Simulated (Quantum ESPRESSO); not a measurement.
# The (210) face of bcc Li (12-atom slab): surface electronic structure, part 2 of 3

Wanted: the bands by layer, the work function or ionisation potential, and valence spectra of the (210) face of bcc Li (12-atom slab).

Quantum ESPRESSO 7.5; DFT, PBEsol, plane waves, ultrasoft GBRV pseudopotentials, scalar-relativistic.

So far, work function, upper face (eV): step 7 (planar potential and vacuum level) 3.00.

**9. Bands by layer**

The bands are solved at chosen points on the fixed potential, and their plane-wave coefficients give each state's share by layer.

Input file bands.in:

```
&control
  calculation = 'bands'
  prefix = 'pes'
  outdir = './tmp'
  pseudo_dir = './pp'
  verbosity = 'high'
/
&system
  ibrav = 0
  nat = 12
  ntyp = 1
  ecutwfc = 40.0
  ecutrho = 200.0
  occupations = 'smearing'
  nbnd = 29
  smearing = 'fd'
  degauss = 0.00367
/
&electrons
  conv_thr = 1.2e-08
  mixing_beta = 0.3
  electron_maxstep = 120
  mixing_mode = 'local-TF'
  diago_full_acc = .true.
/
ATOMIC_SPECIES
Li 6.9400 li_pbesol_v1.4.uspp.F.UPF
CELL_PARAMETERS angstrom
 3.509300040 0.000000000 0.000000000
 0.000000000 7.847033530 0.000000000
 0.000000000 0.000000000 21.631736050
ATOMIC_POSITIONS crystal
Li 1.000000000 0.348143900 0.688922760
Li 0.500000000 0.023565970 0.656113180
Li 1.000000000 0.700974590 0.622406000
Li 0.500000000 0.404430860 0.582626990
Li 1.000000000 0.116666670 0.554413340
Li 0.500000000 0.816666670 0.518137780
Li 1.000000000 0.516666670 0.481862220
Li 0.500000000 0.216666670 0.445586660
Li 1.000000000 0.928902480 0.417373010
Li 0.500000000 0.632358750 0.377594000
Li 1.000000000 0.309767360 0.343886820
Li 0.500000000 -0.014810560 0.311077240
K_POINTS crystal
36
 0.50000000 0.00000000 0.00000000 1
 0.45833333 0.00000000 0.00000000 1
 0.41666667 0.00000000 0.00000000 1
 0.37500000 0.00000000 0.00000000 1
 0.33333333 0.00000000 0.00000000 1
 0.29166667 0.00000000 0.00000000 1
 ! [... 28 more points ...]
 0.50000000 0.16666667 0.00000000 1
 0.50000000 0.08333333 0.00000000 1
```

Launch:

```bash
$ OMP_NUM_THREADS=1 mpirun -n 8 pw.x -nk 8 -in bands.in > bands.out
```

Elapsed: 52 s, on 8 MPI ranks of Arm Neoverse V2, shared host; 6.9 min of CPU time.

A(k,E), total over k along the path and E. Zero: Fermi level.

Ten even steps from '_' (0.02 eV⁻¹) to '@' (5.96 eV⁻¹), each cell a mean:
```
++**++============------------====++++++++++==++++====--==++**++++++**++++
++========--------::----------====----------------====**##**====++======++
::::------==++++====------==----::::::::::::----==++++++==------::::::::::
..::::--==++==------------::::::--------------==++**++==--------====--::..
******++****++==--::::::::--==----------====++++##%%%%++--::::::::--==****
@@%%####++----==++++++++++======++++++++********==--==**++++==++++##%%@@@@
**%%%%##++====--------------======++++++++==--::..::--++##############****
++==++**++====++============++++==::::::::::::------::::==%%%%%%%%##**++++
==--::..--++**++========++==--::::--------------::::--====++++++++++======
..::::::::..::==++****++++======--::::::::::::::--==--====................
____..::::::::......::::::----::------------==----====::__________________
______..::::..::::::::::::::::====----------====--::______________________
__________....::::::..::::::::::::--====----::..__________________________
________________......::::::........______________________________________
__________________________________________________________________________
__________________________________________________________________________
__________________________________________________________________________
__________________________________________________________________________
__________________________________________________________________________
__________________________________________________________________________
__________________________________________________________________________
__________________________________________________________________________
```
Columns: k along the path (Å⁻¹) from 0 to 2.59 (not evenly spaced); rows upwards: E (eV) from -7.7 to 3.39.

A(k,E), top over k along the path and E. Zero: Fermi level.

Ten even steps from '_' (0.01 eV⁻¹) to '@' (1.96 eV⁻¹), each cell a mean:
```
++##**++++======--------------====++++++++++==++**++====++**++******##**++
**++++++++==------::::::::::--======------------==++**##%%**++++++********
::----======++++==============--::::::::::----==++******++====----::::::::
::::----==++==----========--::::--==============++****++==------====--::::
##******##****++==----------++==----======++++****####++==--::::::--==**##
@@%%%%##++======++********++==++****************++----++**++++++**##@@@@@@
++####****++====--------====++++++******++==--::::::--++####@@%%####**++++
**====++++==++**++++++====++++++==::::::::::::--------::==##########******
------..::==++======++++++==--::::--------------::::--++====--------------
..::::--::..::--==++++++========--::::::::::::::======----..______........
____....::::::......::::::::::::--------========------..__________________
________......::::::::::::::--==========--------::..______________________
____________..........::::::::::::::----::::....__________________________
__________________................________________________________________
__________________________________________________________________________
__________________________________________________________________________
__________________________________________________________________________
__________________________________________________________________________
__________________________________________________________________________
__________________________________________________________________________
__________________________________________________________________________
__________________________________________________________________________
```
Columns: k along the path (Å⁻¹) from 0 to 2.59 (not evenly spaced); rows upwards: E (eV) from -7.7 to 3.39.

A(k,E), middle over k along the path and E. Zero: Fermi level.

Ten even steps from '_' (0.00 eV⁻¹) to '@' (1.77 eV⁻¹), each cell a mean:
```
----------::....::__________..::..::....::::----::::::::::--++++==--------
....::::::....::..__________....::::........::::......::====::::::::......
__....::::::----::............................::--::::----::::::::....____
....::::::----..................::::::::::::::--==++==--::::::::------....
==++++==++**==--::..........::::::::::::::::--==**%%%%--::::::::::::--====
@@##======::::----====------::::::--======++++==--::==##====----==++**%%@@
##@@@@**--::::::....::::::::::::--======--::......::--++@@++====++##%%%%##
--==**####==--::::::::::::::--++==..........::::----::::--##@@@@%%**==----
++--....--**##**==------::--==::::::::::------::::....::--**####********++
::--::......::==**########++----::::::::::..........::==++::........::::::
____::::............::::------::..............::::==++--..________________
______..::::................::----::::::::--==++++--..____________________
__________..::--::::..........::--++++++++==--..__________________________
________________..::::::::::::::........__________________________________
__________________________________________________________________________
__________________________________________________________________________
__________________________________________________________________________
__________________________________________________________________________
__________________________________________________________________________
__________________________________________________________________________
__________________________________________________________________________
__________________________________________________________________________
```
Columns: k along the path (Å⁻¹) from 0 to 2.59 (not evenly spaced); rows upwards: E (eV) from -7.7 to 3.39.

Peaks of A(k,E) at the labelled points: for each region the eleven nearest the zero at most, each over 6 % of that point's highest, and the highest may be left out; weight and spread sum the levels within three half widths or 0.3 eV, so near peaks share levels. Peaks of the spectral function, the first 40 of 91 rows:

| point | weight on | E (eV) | A (1/eV) | weight near the peak | rms spread of levels (eV) |
| --- | --- | --- | --- | --- | --- |
| X | total | -1.02 | 3.662 | 2 | 0 |
| X | total | -0.36 | 4.074 | 2 | 0 |
| X | total | 0.62 | 6.476 | 8 | 0.314 |
| X | total | 1.1 | 4.687 | 6 | 0.235 |
| X | total | 2.56 | 3.787 | 4 | 0.28 |
| X | total | 3.1 | 3.914 | 5 | 0.384 |
| X | top | -1 | 0.885 | 0.444 | 0 |
| X | top | -0.36 | 1.564 | 0.835 | 0 |
| X | top | 0.62 | 2.18 | 2.532 | 0.298 |
| X | top | 1.1 | 1.69 | 2.149 | 0.241 |
| X | top | 2.56 | 1.663 | 1.649 | 0.279 |
| X | top | 3.1 | 1.441 | 1.914 | 0.368 |
| X | middle | -1.02 | 1.525 | 0.9 | 0 |
| X | middle | -0.34 | 0.643 | 0.187 | 0 |
| X | middle | 0.28 | 2.06 | 1.988 | 0.214 |
| X | middle | 2.58 | 0.326 | 0.497 | 0.239 |
| X | middle | 3.12 | 0.743 | 0.835 | 0.339 |
| Γ | total | -3.32 | 1.823 | 1 | 0 |
| Γ | total | -2.64 | 1.946 | 1 | 0 |
| Γ | total | -1.48 | 4.376 | 3 | 0.097 |
| Γ | total | -0.78 | 3.906 | 3 | 0.226 |
| Γ | total | -0.32 | 2.565 | 3 | 0.226 |
| Γ | total | 0.54 | 3.778 | 3 | 0.142 |
| Γ | total | 1.46 | 2.33 | 2 | 0.22 |
| Γ | total | 1.92 | 2.552 | 3 | 0.321 |
| Γ | total | 2.22 | 2.486 | 3 | 0.367 |
| Γ | total | 2.78 | 2.235 | 3 | 0.451 |
| Γ | top | -3.32 | 0.447 | 0.225 | 0 |
| Γ | top | -2.64 | 0.785 | 0.43 | 0 |
| Γ | top | -1.5 | 1.179 | 0.792 | 0.1 |
| Γ | top | -0.78 | 1.516 | 1.207 | 0.226 |
| Γ | top | -0.32 | 1.004 | 1.207 | 0.226 |
| Γ | top | 0.56 | 1.423 | 1.145 | 0.144 |
| Γ | top | 1.46 | 0.887 | 0.785 | 0.22 |
| Γ | top | 1.92 | 1.012 | 1.199 | 0.319 |
| Γ | top | 2.22 | 0.977 | 1.021 | 0.324 |
| Γ | top | 2.78 | 0.571 | 1.005 | 0.495 |
| Γ | top | 3.4 | 0.999 | 0.751 | 0.111 |
| Γ | middle | -3.32 | 0.749 | 0.447 | 0 |
| Γ | middle | -2.64 | 0.243 | 0.075 | 0 |

States with weight above 0.08 nearest the zero at X of the zone, within the window kept, -3.3 to 3.4 eV (levels that the program groups as degenerate share a row):

| E (eV) | weight, total | weight, top | weight, middle |
| --- | --- | --- | --- |
| -1.02 | 2.00 | 0.44 | 0.90 |
| -0.36 | 2.00 | 0.83 | 0.19 |
| 0.27 | 2.00 | 0.38 | 1.01 |
| 0.56 | 2.00 | 0.76 | 0.45 |
| 0.76 | 2.00 | 0.64 | 0.53 |
| 1.13 | 2.00 | 0.76 | 0.36 |
| 2.55 | 2.00 | 0.91 | 0.12 |
| 3.11 | 2.00 | 0.73 | 0.38 |

States with weight above 0.08 nearest the zero at Γ of the zone, within the window kept, -3.3 to 3.4 eV (levels that the program groups as degenerate share a row):

| E (eV) | weight, total | weight, top | weight, middle |
| --- | --- | --- | --- |
| -1.64 | 1.00 | 0.33 | 0.29 |
| -1.49 | 1.00 | 0.23 | 0.44 |
| -1.41 | 1.00 | 0.24 | 0.45 |
| -0.80 | 1.00 | 0.40 | 0.12 |
| -0.76 | 1.00 | 0.41 | 0.11 |
| -0.30 | 1.00 | 0.40 | 0.13 |
| 0.36 | 1.00 | 0.37 | 0.25 |
| 0.54 | 1.00 | 0.35 | 0.28 |
| 0.70 | 1.00 | 0.42 | 0.13 |
| 1.46 | 1.00 | 0.38 | 0.16 |

States with weight above 0.08 nearest the zero at Y of the zone, within the window kept, -3.3 to 3.4 eV (levels that the program groups as degenerate share a row):

| E (eV) | weight, total | weight, top | weight, middle |
| --- | --- | --- | --- |
| -2.02 | 1.00 | 0.40 | 0.11 |
| -1.23 | 1.00 | 0.31 | 0.35 |
| -0.82 | 1.00 | 0.37 | 0.24 |
| 0.08 | 1.00 | 0.42 | 0.10 |
| 0.27 | 1.00 | 0.37 | 0.16 |
| 0.36 | 1.00 | 0.23 | 0.43 |
| 0.67 | 1.00 | 0.36 | 0.21 |
| 0.90 | 1.00 | 0.43 | 0.12 |
| 1.44 | 1.00 | 0.33 | 0.28 |
| 1.80 | 1.00 | 0.42 | 0.12 |

States with weight above 0.08 nearest the zero at S of the zone, within the window kept, -3.3 to 3.4 eV (levels that the program groups as degenerate share a row):

| E (eV) | weight, total | weight, top | weight, middle |
| --- | --- | --- | --- |
| -0.67 | 2.00 | 0.49 | 0.80 |
| -0.55 | 2.00 | 0.39 | 1.02 |
| -0.10 | 2.00 | 0.80 | 0.24 |
| 0.10 | 2.00 | 0.80 | 0.26 |
| 0.79 | 2.00 | 0.72 | 0.50 |
| 1.93 | 2.00 | 0.76 | 0.42 |
| 2.79 | 2.00 | 0.84 | 0.23 |
| 3.29 | 2.00 | 0.57 | 0.68 |

(Continued in part 3 of 3.)

[Logs are printed without paths, hosts, clocks, repeated set-up lines and the standing remarks that a program may print on its own settings, such as how far it seeks lower states.]

[Hosts, paths, dates, database ids (printed as entryN), source tags and the programs' standing remarks are cut or masked in the printed files.]

[Maps of the electrostatic potential energy from the unnamed code leave out the sawtooth potential of an applied field or a dipole correction, so their vacuum need not be flat; work functions include it.]
